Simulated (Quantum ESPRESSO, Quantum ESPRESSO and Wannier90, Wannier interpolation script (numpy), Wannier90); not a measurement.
# SiRu: intrinsic spin Hall effect

Aim: the intrinsic spin Hall conductivity of SiRu and its change with filling.

Calculated with Quantum ESPRESSO and Wannier90; PBE, plane waves, spinors with spin–orbit coupling; Wannier interpolation.

Most raw output is cut from this account.

### 1. Starting point

Symmetry: Pm-3m, No. 221, cubic system. The conventional cell has a = 2.916 Å, b = 2.916 Å, c = 2.916 Å, α = 90.00°, β = 90.00°, γ = 90.00°. Nearest to Si lie 8 Ru at 2.53 Å. Nearest to Ru lie 8 Si at 2.53 Å. Farther neighbours are not listed.

Coordinates:

```cif
data_structure
_symmetry_space_group_name_H-M 'P 1'
_symmetry_Int_Tables_number 1
_cell_length_a 2.9161
_cell_length_b 2.9161
_cell_length_c 2.9161
_cell_angle_alpha 90.000
_cell_angle_beta 90.000
_cell_angle_gamma 90.000
_cell_volume 24.80
loop_
_atom_site_label
_atom_site_type_symbol
_atom_site_fract_x
_atom_site_fract_y
_atom_site_fract_z
_atom_site_occupancy
Si1 Si 0.50000 0.50000 0.50000 1
Ru2 Ru 0.00000 0.00000 0.00000 1
```

The cell is taken from the Materials Project. The cell comes from a database of computed structures and need not be a phase that has been made.

### 2. The state with spin–orbit coupling

A spin Hall current needs spin–orbit coupling here, so the states are spinors from the start. The run fixes the density and the energy scale for the windows of the Wannier step.

Input file scf.in:

```
&control
  calculation = 'scf', prefix = 'w', outdir = './tmp', pseudo_dir = './pseudo'
/
&system
  ibrav = 0, nat = 2, ntyp = 2
  ecutwfc = 71
  occupations = 'smearing', smearing = 'fd', degauss = 0.003675
  nbnd = 37
  noncolin = .true., lspinorb = .true.
/
&electrons
  conv_thr = 1e-09, mixing_beta = 0.4, mixing_mode = 'plain', electron_maxstep = 100
/
CELL_PARAMETERS angstrom
 2.91612407 0.00000000 0.00000000
 0.00000000 2.91612407 0.00000000
 0.00000000 0.00000000 2.91612407
ATOMIC_SPECIES
 Si 1.0 Si.upf
 Ru 1.0 Ru.upf
ATOMIC_POSITIONS crystal
 Si 0.50000000 0.50000000 0.50000000
 Ru 0.00000000 0.00000000 0.00000000
K_POINTS automatic
 7 7 7 0 0 0
```

Command:

```bash
$ OMP_NUM_THREADS=1 mpirun -n 4 pw.x -nk 4 -in scf.in > scf.out
```

The job ended after 7.1 s (4 MPI ranks of Arm Neoverse V2, shared host; 28 s of CPU time).

Read from the output:

| Quantity | Value |
| --- | --- |
| Fermi energy | 19.62 eV |

The run, held to time reversal, converged; its Fermi energy lies at 19.62 eV on this program's zero.

### 3. Reference path

A path that lies mostly off the mesh serves as the test of the interpolation.

Input file bands.in:

```
&control
  calculation = 'bands', prefix = 'w', outdir = './tmp', pseudo_dir = './pseudo', verbosity = 'low'
/
&system
  ibrav = 0, nat = 2, ntyp = 2
  ecutwfc = 71
  occupations = 'smearing', smearing = 'fd', degauss = 0.003675
  nbnd = 37
  noncolin = .true., lspinorb = .true.
/
&electrons
  conv_thr = 1e-09, mixing_beta = 0.4, mixing_mode = 'plain', electron_maxstep = 100, diago_full_acc = .true.
/
CELL_PARAMETERS angstrom
 2.91612407 0.00000000 0.00000000
 0.00000000 2.91612407 0.00000000
 0.00000000 0.00000000 2.91612407
ATOMIC_SPECIES
 Si 1.0 Si.upf
 Ru 1.0 Ru.upf
ATOMIC_POSITIONS crystal
 Si 0.50000000 0.50000000 0.50000000
 Ru 0.00000000 0.00000000 0.00000000
K_POINTS crystal_b
6
 0.00000000 0.00000000 0.00000000 10
 0.00000000 0.50000000 0.00000000 10
 0.50000000 0.50000000 0.00000000 10
 0.00000000 0.00000000 0.00000000 10
 0.50000000 0.50000000 0.50000000 10
 0.00000000 0.50000000 0.00000000 10
```

Command:

```bash
$ OMP_NUM_THREADS=1 mpirun -n 4 pw.x -nk 4 -in bands.in > bands.out
```

The job ended after 15 s (4 MPI ranks; 60 s of CPU time).

### 4. States on the Wannier mesh

This interface needs every point of a uniform mesh, without symmetry, and many empty states for the outer window.

Input file nscf.in:

```
&control
  calculation = 'nscf', prefix = 'w', outdir = './tmp', pseudo_dir = './pseudo', verbosity = 'low'
/
&system
  ibrav = 0, nat = 2, ntyp = 2
  ecutwfc = 71
  occupations = 'smearing', smearing = 'fd', degauss = 0.003675
  nbnd = 62
  noncolin = .true., lspinorb = .true.
  nosym = .true., noinv = .true.
/
&electrons
  conv_thr = 1e-09, mixing_beta = 0.4, mixing_mode = 'plain', electron_maxstep = 100, diago_full_acc = .true.
/
CELL_PARAMETERS angstrom
 2.91612407 0.00000000 0.00000000
 0.00000000 2.91612407 0.00000000
 0.00000000 0.00000000 2.91612407
ATOMIC_SPECIES
 Si 1.0 Si.upf
 Ru 1.0 Ru.upf
ATOMIC_POSITIONS crystal
 Si 0.50000000 0.50000000 0.50000000
 Ru 0.00000000 0.00000000 0.00000000
K_POINTS crystal
125
 0.0000000000 0.0000000000 0.0000000000 0.00800000
 0.0000000000 0.0000000000 0.2000000000 0.00800000
 0.0000000000 0.0000000000 0.4000000000 0.00800000
 ... (the rest of the uniform mesh)
```

Command:

```bash
$ OMP_NUM_THREADS=1 mpirun -n 4 pw.x -nk 4 -in nscf.in > nscf.out
```

Elapsed: 75 s, on 4 MPI ranks.

### 5. Overlaps, projections and spin matrices

Overlaps between neighbouring points give spreads and the position operator; the spin matrices serve the spin current.

Input file pw2wan.in:

```
&inputpp
  outdir = './tmp', prefix = 'w', seedname = 'w'
  write_mmn = .true., write_amn = .true., write_spn = .true., spn_formatted = .true.
/
```

Command:

```bash
$ OMP_NUM_THREADS=1 mpirun -n 4 pw2wannier90.x -in pw2wan.in > pw2wannier90.out
```

The job ended after 19 s (4 MPI ranks; 74 s of CPU time).

### 6. Wannier90

The subspace is chosen for smoothness across the zone with the frozen states kept; with no localisation steps the functions are the projections of the trial orbitals on that subspace.

Input file w.win:

```
num_wann = 26
num_bands = 54
exclude_bands = 1-8
dis_win_max = 55.92
dis_froz_max = 22.62
dis_num_iter = 40
dis_conv_tol = 1e-7
dis_mix_ratio = 0.8
num_iter = 0
conv_tol = 1e-6
conv_window = 4
num_print_cycles = 50
guiding_centres = true
spinors = true
spn_formatted = true
write_u_matrices = true
begin projections
f=0.500000,0.500000,0.500000:s;p
f=0.000000,0.000000,0.000000:s;p;d
end projections
begin unit_cell_cart
ang
 2.91612407 0.00000000 0.00000000
 0.00000000 2.91612407 0.00000000
 0.00000000 0.00000000 2.91612407
end unit_cell_cart
begin atoms_frac
Si 0.50000000 0.50000000 0.50000000
Ru 0.00000000 0.00000000 0.00000000
end atoms_frac
mp_grid = 5 5 5
begin kpoints
 0.0000000000 0.0000000000 0.0000000000
 0.0000000000 0.0000000000 0.2000000000
 0.0000000000 0.0000000000 0.4000000000
 ... (the rest of the uniform mesh)
end kpoints
```

Command:

```bash
$ OMP_NUM_THREADS=1 mpirun -n 4 wannier90.x w > wannier90.out
```

Wannier90's subspace iteration was stopped at its cap, which is common practice; the check of the interpolation is the first test of the model.

Read from the output:

* gauge-invariant spread: 21.80 Å²
* diagonal spread: 1.02e-4 Å²
* off-diagonal spread: 15.21 Å²
* total spread: 37.01 Å²

### 7. Check of the interpolation

Before any sum the model is held against the path.

Input file w.win:

```
(the same file with)
geninterp = true
```

Command:

```bash
$ OMP_NUM_THREADS=1 postw90.x w > geninterp.out
```

Wannier model against the run's bands. Electronic bands along the path, in eV, zero at the Fermi level; # counts the bands kept:

```csv
point,#5,#6,#7,#8,#9,#10,#11,#12
Γ,-0.86,-0.86,-0.86,-0.86,-0.65,-0.65,2.63,2.63
halfway,-2.37,-2.37,-2.24,-2.24,-0.62,-0.62,0.75,0.75
X,-3.28,-3.28,-3.17,-3.17,-0.45,-0.45,1.34,1.34
halfway,-3.50,-3.50,-2.84,-2.84,-1.53,-1.53,1.10,1.10
M,-3.99,-3.99,-2.44,-2.44,-2.33,-2.33,0.80,0.80
halfway,-3.12,-3.12,-2.21,-2.21,-1.63,-1.63,1.40,1.40
Γ,-0.86,-0.86,-0.86,-0.86,-0.65,-0.65,2.63,2.63
halfway,-3.12,-3.12,-2.51,-2.51,-2.40,-2.40,3.17,3.17
R,-3.00,-3.00,0.93,0.93,0.93,0.93,2.59,2.59
halfway,-2.62,-2.62,-2.25,-2.25,-0.89,-0.89,1.46,1.46
X,-3.28,-3.28,-3.17,-3.17,-0.45,-0.45,1.34,1.34
```

The same for DFT:

```csv
point,#5,#6,#7,#8,#9,#10,#11,#12
Γ,-0.86,-0.86,-0.86,-0.86,-0.65,-0.65,2.63,2.63
X,-3.28,-3.28,-3.17,-3.17,-0.45,-0.45,1.30,1.30
M,-4.03,-4.03,-2.44,-2.44,-2.33,-2.33,0.78,0.78
Γ,-0.86,-0.86,-0.86,-0.86,-0.65,-0.65,2.63,2.63
R,-3.05,-3.05,0.89,0.89,0.89,0.89,2.56,2.56
X,-3.28,-3.28,-3.17,-3.17,-0.45,-0.45,1.30,1.30
```

Numbers from this step:

```yaml
miss_along_the_path_near_the_fermi_energy_r_m_s: 0.0214 eV
miss_along_the_path_near_the_fermi_energy_largest: 0.0902 eV
```

### 8. Berry-phase sums

The spin Berry curvature peaks sharply where spin–orbit coupling splits states near the Fermi energy, so the sum is repeated on finer meshes, and a temperature smooths the occupation step.

A script takes Wannier90's subspace and gauge as they are, with no iterations of its own, and reads the exact spin matrices. Pairs of states closer than 0.02 eV are damped in the spin and orbital sums (the key broadening serves the optics alone). Meshes are rounded to multiples of the Wannier mesh, and the results are averaged over the point group, which imposes its zeros and equalities. 

Input file berry.in:

```
seed = w
model = wannier90
reduce_mesh = true
fermi_energy = 19.61757
temperature = 300
threads = 4
electrons = 12
meshes = 35 35 35  70 70 70  110 110 110
outer_window = 6.35 55.92
frozen_window = 6.35 22.62
broadening = 0.1
```

Command:

```bash
$ python berry.py berry.in
```

Counting electrons on the dense mesh moves the Fermi energy by +244 meV from the typed one; the mesh and smearing of the self-consistent run and the miss of the model all enter. All sums of the script use the moved value.

The model follows the run's bands within 1.5 eV of the Fermi energy to 21 meV r.m.s. and 90 meV at worst, inside the 50 and 400 meV that were set as limits.

On the meshes from coarse to fine the spin Hall component z:xy at 300 K reads 318, 334 and 340 (hbar/e) S/cm. The last step changes it by about 2 %, so at the Fermi energy the sum has settled for this model.

T = 300 K, mesh [110, 110, 110]. The spin Hall conductivity, z:xy = x:yz = y:zx by shift of the Fermi energy, zero at the neutral filling:

```
shift of the Fermi energy (eV)  spin Hall conductivity, z:xy = x:yz = y:zx ((hbar/e) S/cm)
                         -1.50                                                         224
                         -1.40                                                         192
                         -1.30                                                         124
                         -1.20                                                         105
                         -1.10                                                          79
                         -1.00                                                        58.7
                         -0.90                                                        62.8
                         -0.80                                                        99.8
                         -0.65                                                         110
                         -0.55                                                         123
                         -0.45                                                         144
                         -0.35                                                         192
                         -0.25                                                         285
                         -0.15                                                         396
                         -0.05                                                         433
                          0.00                                                         340
                          0.05                                                         208
                          0.15                                                        52.7
                          0.25                                                         8.7
                          0.35                                                         5.3
                          0.45                                                        15.4
                          0.55                                                          38
                          0.65                                                        79.7
                          0.80                                                        65.6
                          0.90                                                        59.4
                          1.00                                                        79.9
                          1.10                                                         143
                          1.20                                                         264
                          1.30                                                         276
                          1.40                                                         139
                          1.50                                                        57.8
```

Lorentzian half width 0.1 eV; sound only where both levels lie in the frozen window. The interband conductivity, Re xx = Re yy = Re zz by photon energy:

photon energy (eV), interband conductivity, Re xx = Re yy = Re zz (S/cm) and a bar from the least value:
```
    0.000       3873 ##########
    0.200       4844 ###############
    0.400       2538 ####
    0.600       1865 #
    0.800       1701 
    1.000       1654 
    1.200       1758 
    1.400       2150 ##
    1.600       2633 ####
    1.800       3014 ######
    2.000       3404 ########
    2.200       3844 ##########
    2.400       4372 ############
    2.600       5157 ################
    2.800       6506 ######################
    3.000       8183 ##############################
    3.200       7501 ###########################
    3.400       7339 ##########################
    3.600       7926 #############################
    3.800       7572 ###########################
    4.000       5842 ###################
    4.200       5968 ####################
    4.400       6318 #####################
    4.600       5404 #################
    4.800       4398 #############
    5.000       4515 #############
    5.200       4832 ###############
    5.400       4784 ##############
    5.600       4749 ##############
    5.800       4805 ##############
    6.000       4869 ###############
```

### 9. Spin Hall conductivity by postw90

postw90 gives one component by its own formula, as a check of size and sign.

Input file w.win:

```
(the same file with)
berry = true
berry_task = shc
shc_method = qiao
berry_kmesh = 20 20 20
shc_alpha = 1
shc_beta = 2
shc_gamma = 3
kubo_adpt_smr = false
kubo_smr_fixed_en_width = 0.05
fermi_energy_min = 18.6176
fermi_energy_max = 20.6176
fermi_energy_step = 0.1
```

Command:

```bash
$ OMP_NUM_THREADS=1 mpirun -n 4 postw90.x w > shc.out
```

T = 0 K, mesh [20, 20, 20]. Table of spin Hall conductivity, z:xy by shift of the Fermi energy, zero at the Fermi energy typed for the model:

```csv
shift of the Fermi energy (eV),"spin Hall conductivity, z:xy ((hbar/e) S/cm)"
-1.000,114
-0.900,300
-0.800,236
-0.700,188
-0.600,174
-0.500,-438
-0.400,-180
-0.300,64
-0.200,73
-0.100,75.3
0.000,68.1
0.100,528
0.200,116
0.300,65.1
0.400,-560
0.500,81.1
0.600,75.7
0.700,87
0.800,91.8
0.900,880
1.000,70.5
```

The scan is centred on the Fermi energy typed for the model. At zero temperature and on this coarse mesh it is a rough check: at zero shift it gives 68.1, and the dense sum at 300 K gave 340 for this component, at a Fermi energy moved by +244 meV. The two also damp close pairs of states differently (0.05 and 0.02 eV), which matters where spin–orbit splittings are that small.

### 10. A check by hand

The volume an atom is 12.40 Å³, and its cube root, d = 2.31 Å, serves as a length scale. One conductance quantum over that length gives (e²/h)/d = 3.874×10⁻⁵ S / 2.31×10⁻⁸ cm = 1677 S/cm. The computed 340 (ħ/e) × S/cm is 0.20 of that. For a sample with a resistivity of 50 μΩ cm (σ = 2×10⁴ S/cm, a value assumed for the example) the spin Hall angle, θ = (2e/ħ) σ_s/σ, would be 2 × 340/20000 = 3.4 %; authors who leave out the factor 2 quote half of that.

### 11. What came out

| Quantity | Value |
| --- | --- |
| spin Hall conductivity z:xy (spin:current,field) at 300 K | 340 (hbar/e) S/cm |
| Wannier functions | 26, miss along the path 21 meV r.m.s. near the Fermi energy |

**Reading.** The spin Hall conductivity z:xy is 340 (hbar/e) S/cm. Within ±1.0 eV this spin Hall component is largest in size, about 433, with the Fermi energy shifted by -0.05 eV; away from zero shift the mesh wasn't checked. Only the intrinsic part is computed; wherever there are carriers, scattering adds side-jump and skew parts of either sign. The cell comes from a database of computed structures and need not be a phase that has been made.

[Logs and program files are shortened in this print: banners, set-up blocks, solver, clock and traceback lines can be left out without a mark of their own.]

[Logs are printed without paths, hosts, clocks, repeated set-up lines and the standing remarks that a program may print on its own settings, such as how far it seeks lower states.]

[Hosts, paths, dates, database ids (printed as entryN), source tags and the programs' standing remarks are cut or masked in the printed files.]

[Where a cell is said to come from a database of computed structures, the database is the Materials Project.]

[Lattice constants of own cells that a recipe calls measured were typed without a cited source.]

[This study's Quantum ESPRESSO runs used version 7.5.]
